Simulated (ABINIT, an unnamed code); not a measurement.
# Quasiparticle gap of Al3BC (P6_3/mmc) in ABINIT, part 3 of 3

Wanted: ground state, empty states, screening and self-energy for Al3BC (P6_3/mmc).

ABINIT 10.8.3; PBEsol and many-body steps on it, plane waves. Known limits of the many-body steps: not at the basis limit; coarse k mesh.

So far. Step 3 (Bands along the symmetry lines): The gap is 0.371 eV, as in the run before at this level. Step 4 (Empty states on the mesh, 3×3×1 mesh, 231 bands): On this mesh the gap is 1.055 eV. The earlier step found 0.371 eV, so this mesh misses an edge.

## 5. Screening, 3×3×1 mesh, 211 bands, screening to 176.9 eV

The RPA dielectric matrix is built and inverted for each q.

This step: RPA screening on PBEsol, plane waves, norm-conserving pseudopotentials.

run.abi

```
acell 3*1.0 Angstrom
rprim 
  3.481176662135 0.000000000017 0.000000000000
  -1.740588331082 3.014787424462 0.000000000000
  0.000000000000 0.000000000000 11.468372060000
ntypat 3
znucl 13 5 6
natom 10
typat 1 1 1 1 1 1 2 2 3 3
xred 
  0.666666666667 0.333333333333 0.924244960000
  0.333333333333 0.666666666667 0.075755040000
  0.333333333333 0.666666666667 0.424244960000
  0.666666666667 0.333333333333 0.575755040000
  0.000000000000 0.000000000000 0.750000000000
  0.000000000000 0.000000000000 0.250000000000
  0.000000000000 0.000000000000 0.000000000000
  0.000000000000 0.000000000000 0.500000000000
  0.333333333333 0.666666666667 0.250000000000
  0.666666666667 0.333333333333 0.750000000000
pp_dirpath "pseudos"
pseudos "Al.upf, B.upf, C.upf"
ecut 37
ngkpt 3 3 1
nshiftk 1
shiftk 0 0 0
kptopt 1
chksymbreak 0
istwfk *1
occopt 1
irdwfk 1
optdriver 3
nband 211
ecuteps 6.5
inclvkb 2
awtr 1
symchi 1
indata_prefix "in"
outdata_prefix "out"
tmpdata_prefix "tmp"
```

Command:

```bash
OMP_NUM_THREADS=1 mpirun -n 4 abinit run.abi > log
```

Numbers of over 12 decimals in the logs are rounded to 6 here.

Output:

```text
.Version 10.8.3 of ABINIT. v10.8.2 released Aug 2026.

 Symmetries : space group P6_3/m m c (#194); Bravais hP (primitive hexag.)
[... echo of the input left out ...]
== DATASET  1 ==================================================================
-   mpi_nproc: 4, omp_nthreads: 1 (-1 if OMP is not activated)

--- !DatasetInfo
iteration_state: {dtset: 1, }
dimensions: {natom: 10, nkpt: 3, mband: 211, nsppol: 1, nspinor: 1, nspden: 1, mpw: 8811, }
cutoff_energies: {ecut:  37.0, pawecutdg:  -1.0, }
electrons: {nelect:   3.20000000E+01, charge:   0.00000000E+00, occopt:   1.00000000E+00, tsmear:   1.00000000E-02, }

 SCREENING: Calculation of the susceptibility and dielectric matrices

 Based on a program developped by R.W. Godby, V. Olevano, G. Onida, and L. Reining.
 Incorporated in ABINIT by V. Olevano, G.-M. Rignanese, and M. Torrent.
.Using double precision arithmetic ; gwpc =  8

[... cell and pseudopotentials left out ...]
--------------------------------------------------------------------------------

 ==== K-mesh for the wavefunctions ====
 Number of points in the irreducible wedge :     3
[... list of points left out ...]
 Together with 24 symmetry operations and time-reversal symmetry
 yields     9 points in the full Brillouin Zone.

 ==== Q-mesh for the screening function ====
 Number of points in the irreducible wedge :     3
[... list of points left out ...]
 Together with 24 symmetry operations and time-reversal symmetry
 yields     9 points in the full Brillouin Zone.

 setmesh: FFT mesh size selected  =    24x   24x   90
          total number of points  =        51840

 vcoul_init : cutoff-mode = AUXILIARY_FUNCTION
 q-points for optical limit:   1
     1)      0.000010    0.000020    0.000030

- screening: taking advantage of time-reversal symmetry
- Maximum band index for partially occupied states nbvw = 16
- Remaining bands to be divided among processors   nbcw = 195
- Number of bands treated by each node ~48

 Number of electrons calculated from density =   32.0000; Expected =   32.0000
 average of density, n =  0.039398
 r_s =    1.8231
 omega_plasma =   19.1465 [eV]

 calculating chi0 at frequencies [eV] :
  1    0.000000E+00    0.000000E+00
  2    0.000000E+00    1.914653E+01

--------------------------------------------------------------------------------
  q-point number  1        q = ( 0.000000, 0.000000, 0.000000) [r.l.u.]
--------------------------------------------------------------------------------
[... chi0 elements left out ...]
 For q-point:  0.000010 0.000020 0.000030
  dielectric constant =  17.9123
  dielectric constant without local fields =  19.8104

  Average fulfillment of the sum rule on Im[epsilon] for q-point    1 :     88.27  [%]
[... wings left out ...]
  q-point number  2        q = ( 0.333333, 0.000000, 0.000000) [r.l.u.]
--------------------------------------------------------------------------------
[... chi0 elements left out ...]
  Average fulfillment of the sum rule on Im[epsilon] for q-point    2 :     87.10  [%]

 [... 1 further q-points ...]
```

This step gave:

```
ε∞ with local fields, on this mesh, along the program's q direction : 17.91
the same without local fields                                       : 19.81
plasma frequency                                                    : 19.15 eV
plane waves in the screening matrix                                 : 637
```

Local fields lower ε∞ by 10 %. On a Γ-centred mesh this coarse the value itself is usually too large, while a short band sum pulls it down.

## 6. Self-energy, 3×3×1 mesh, 211 bands, screening to 176.9 eV

The self-energy is evaluated for the states that the input lists, and the levels follow from it, in one-shot runs by the linearised quasiparticle equation.

This step: G0W0 on PBEsol, plane waves, norm-conserving pseudopotentials.

run.abi: that of step 5 with these lines changed.

```diff
@@ -31,8 +31,17 @@
 irdwfk 1
-optdriver 3
+optdriver 4
 nband 211
+gwcalctyp 0
+ecutsigx 37
+symsigma 1
+nkptgw 2
+kptgw 
+  0.0000000000 0.0000000000 0.0000000000
+  0.3333333333 0.0000000000 0.0000000000
+bdgw 
+  15 18
+  15 18
 ecuteps 6.5
-inclvkb 2
-awtr 1
-symchi 1
+irdscr 1
+ppmodel 1
 indata_prefix "in"
```

Output:

```text
.Version 10.8.3 of ABINIT. v10.8.2 released Aug 2026.

 Symmetries : space group P6_3/m m c (#194); Bravais hP (primitive hexag.)
[... echo of the input left out ...]
== DATASET  1 ==================================================================
-   mpi_nproc: 4, omp_nthreads: 1 (-1 if OMP is not activated)

--- !DatasetInfo
iteration_state: {dtset: 1, }
dimensions: {natom: 10, nkpt: 3, mband: 211, nsppol: 1, nspinor: 1, nspden: 1, mpw: 8811, }
cutoff_energies: {ecut:  37.0, pawecutdg:  -1.0, }
electrons: {nelect:   3.20000000E+01, charge:   0.00000000E+00, occopt:   1.00000000E+00, tsmear:   1.00000000E-02, }

 SIGMA: Calculation of the GW corrections

 Based on a program developped by R.W. Godby, V. Olevano, G. Onida, and L. Reining.
 Incorporated in ABINIT by V. Olevano, G.-M. Rignanese, and M. Torrent.
.Using double precision arithmetic ; gwpc =  8

[... cell and pseudopotentials left out ...]
--------------------------------------------------------------------------------

 ==== K-mesh for the wavefunctions ====
 Number of points in the irreducible wedge :     3
[... list of points left out ...]
 Together with 24 symmetry operations and time-reversal symmetry
 yields     9 points in the full Brillouin Zone.

 ==== Q-mesh for screening function ====
 Number of points in the irreducible wedge :     3
[... list of points left out ...]
 Together with 24 symmetry operations and time-reversal symmetry
 yields     9 points in the full Brillouin Zone.

 vcoul_init : cutoff-mode = AUXILIARY_FUNCTION
 q-points for optical limit:   1
     1)      0.000010    0.000020    0.000030
 setmesh: FFT mesh size selected  =    32x   32x  120
          total number of points  =       122880

 Number of electrons calculated from density =   32.0000; Expected =   32.0000
 average of density, n =  0.039398
 r_s =    1.8231
 omega_plasma =   19.1465 [eV]

 === KS Band Gaps ===
  >>>> For spin  1
   Minimum direct gap =   1.6099 [eV], located at k-point      :   0.0000  0.0000  0.0000
   Fundamental gap    =   1.0547 [eV], Top of valence bands at :   0.0000  0.0000  0.0000
                                       Bottom of conduction at :   0.3333  0.0000  0.0000
 SIGMA fundamental parameters:
 PLASMON POLE MODEL  1
 number of plane-waves for SigmaX                 8657
 number of plane-waves for SigmaC and W            637
 number of plane-waves for wavefunctions          8657
 number of bands                                   211
 number of independent spin polarizations            1
 number of spinorial components                      1
 number of k-points in IBZ                           3
 number of q-points in IBZ                           3
 number of symmetry operations                      24
 number of k-points in BZ                            9
 number of q-points in BZ                            9
 number of frequencies for dSigma/dE                 9
 frequency step for dSigma/dE [eV]                0.25
 number of omega for Sigma on real axis              0
 max omega for Sigma on real axis  [eV]           0.00
 zcut for avoiding poles [eV]                     0.10

 EPSILON^-1 parameters (SCR file):
 dimension of the eps^-1 matrix on file            637
 dimension of the eps^-1 matrix used               637
 number of plane-waves for wavefunctions          8657
 number of bands                                   211
 number of q-points in IBZ                           3
 number of frequencies                               2
 number of real frequencies                          1
 number of imag frequencies                          1

 matrix elements of self-energy operator (all in [eV])

 Perturbative Calculation

--- !SelfEnergy_ee
iteration_state: {dtset: 1, }
kpoint     : [   0.000,    0.000,    0.000, ]
spin       : 1
KS_gap     :    1.610
QP_gap     :    2.108
Delta_QP_KS:    0.498
data: !SigmaeeData |
     Band     E0 <VxcDFT>   SigX SigC(E0)      Z dSigC/dE  Sig(E)    E-E0       E
       15   7.988 -12.145 -14.221   1.741   0.771  -0.298 -12.403  -0.258   7.729
       16   7.988 -12.145 -14.221   1.741   0.771  -0.298 -12.403  -0.258   7.729
       17   9.598 -11.093  -6.567  -4.220   0.782  -0.279 -10.853   0.240   9.837
       18  11.460 -10.660  -5.447  -4.839   0.780  -0.282 -10.368   0.292  11.752

--- !SelfEnergy_ee
iteration_state: {dtset: 1, }
kpoint     : [   0.333,    0.000,    0.000, ]
spin       : 1
KS_gap     :    2.266
QP_gap     :    2.764
Delta_QP_KS:    0.498
data: !SigmaeeData |
     Band     E0 <VxcDFT>   SigX SigC(E0)      Z dSigC/dE  Sig(E)    E-E0       E
       15   6.252 -11.848 -13.935   1.774   0.772  -0.295 -12.090  -0.242   6.010
       16   6.776 -12.244 -14.848   2.184   0.767  -0.304 -12.566  -0.321   6.455
       17   9.042  -9.659  -5.304  -4.131   0.793  -0.261  -9.481   0.177   9.220
       18   9.511  -9.906  -5.623  -4.076   0.791  -0.265  -9.742   0.164   9.675

== END DATASET(S) ==============================================================
================================================================================

 -outvars: echo values of variables after computation  --------
           etotal      0.0000000000E+00
            nband         211
             nkpt           3
          spgroup         194
 [... the other variables as echoed above ...]

 Calculation completed.
```

Numbers from this step:

```
G0W0 gap on the points computed              : 1.491 eV
starting gap on the mesh                     : 1.055 eV
k of the valence top                         : 0, 0, 0
k of the conduction bottom                   : 0.3333, 0, 0
Z at the valence top                         : 0.771
Z at the conduction bottom                   : 0.793
least direct G0W0 gap on the computed points : 2.108 eV
```

The gap on the mesh goes from 1.05 eV to 1.49 eV, a correction of +0.44 eV. The start differs from the 0.37 eV found before because the two sample other k points.

Limits: finite bands, cutoff and mesh; coarse k mesh. v1 is the top filled band, c1 the lowest empty one. Levels before and after the correction, in eV, zero at the valence-band top of each column:

```
           conduction bottom  valence top
Kohn-Sham               1.05         0.00
     G0W0               1.49         0.00
```

```
                    level  energy (eV)
Kohn-Sham         Γ v2-v1        0.000
Kohn-Sham            Γ c1        1.610
Kohn-Sham            Γ c2        3.472
Kohn-Sham  (0.333 0 0) v2       -1.736
Kohn-Sham  (0.333 0 0) v1       -1.211
Kohn-Sham  (0.333 0 0) c1        1.055
Kohn-Sham  (0.333 0 0) c2        1.524
     G0W0         Γ v2-v1        0.000
     G0W0            Γ c1        2.108
     G0W0            Γ c2        4.023
     G0W0  (0.333 0 0) v2       -1.719
     G0W0  (0.333 0 0) v1       -1.274
     G0W0  (0.333 0 0) c1        1.491
     G0W0  (0.333 0 0) c2        1.946
```

## 8. Summary of results

* PBEsol gap: 0.37 eV, indirect
* G0W0 gap on the mesh: 1.49 eV
* G0W0 gap over the zone (rigid shift): 0.81 eV
* GW settings: 3×3×1 mesh, 211 bands, screening to 176.9 eV, Godby-Needs plasmon pole
* known limits: not at the basis limit; coarse k mesh

What this shows: G0W0 moves the gap on the mesh from 1.05 eV to 1.49 eV (+0.44 eV), with Z of 0.77 and 0.79 at the edges. The mesh misses the band edges by 0.68 eV in all; a rigid shift gives 0.81 eV for the zone. Local fields lower the RPA ε∞ on this mesh from 19.81 to 17.91; a Γ-centred mesh this coarse tends to raise both, most where the direct gap is narrow, while a short band sum lowers them. Only 2 of the mesh's irreducible points were corrected, so a valley elsewhere could overtake. The dearest step here is «empty states on the mesh». Bands and cutoff are finite, so the gap is not at the basis limit. The miss can reach some tenths of an eV and take either sign; the mesh is an error of its own. In the G0W0 run levels were corrected at 2 k points alone, so a gap called «on the mesh» is the least over those, and an edge elsewhere would be missed. A denser mesh or path gives a starting gap of 0.37 eV: the GW mesh misses a band edge, so its gaps are not the fundamental one. The 3×3×1 mesh is coarse for this cell, which bears on the long-range parts of exchange and screening.

[Paths, hosts, dates, memory and timing lines, banners, echoed tables and standing remarks are left out of the program output.]

[Logs are printed without paths, hosts, clocks, repeated set-up lines and the standing remarks that a program may print on its own settings, such as how far it seeks lower states.]

[Runs of the session that timed out or met a known fault of the program may be left out.]

[Hosts, paths, dates, database ids (printed as entryN), source tags and the programs' standing remarks are cut or masked in the printed files.]

[G0W0 gaps are taken among the corrected bands and points alone; a level outside them can change the order at an edge.]

[Where the unnamed code stands beside ABINIT at settings called matched, ABINIT's density can come from a denser mesh and the files from another edition; pairs whose starting gaps differed by over 0.03 eV were left out, so agreement reads better than it is.]
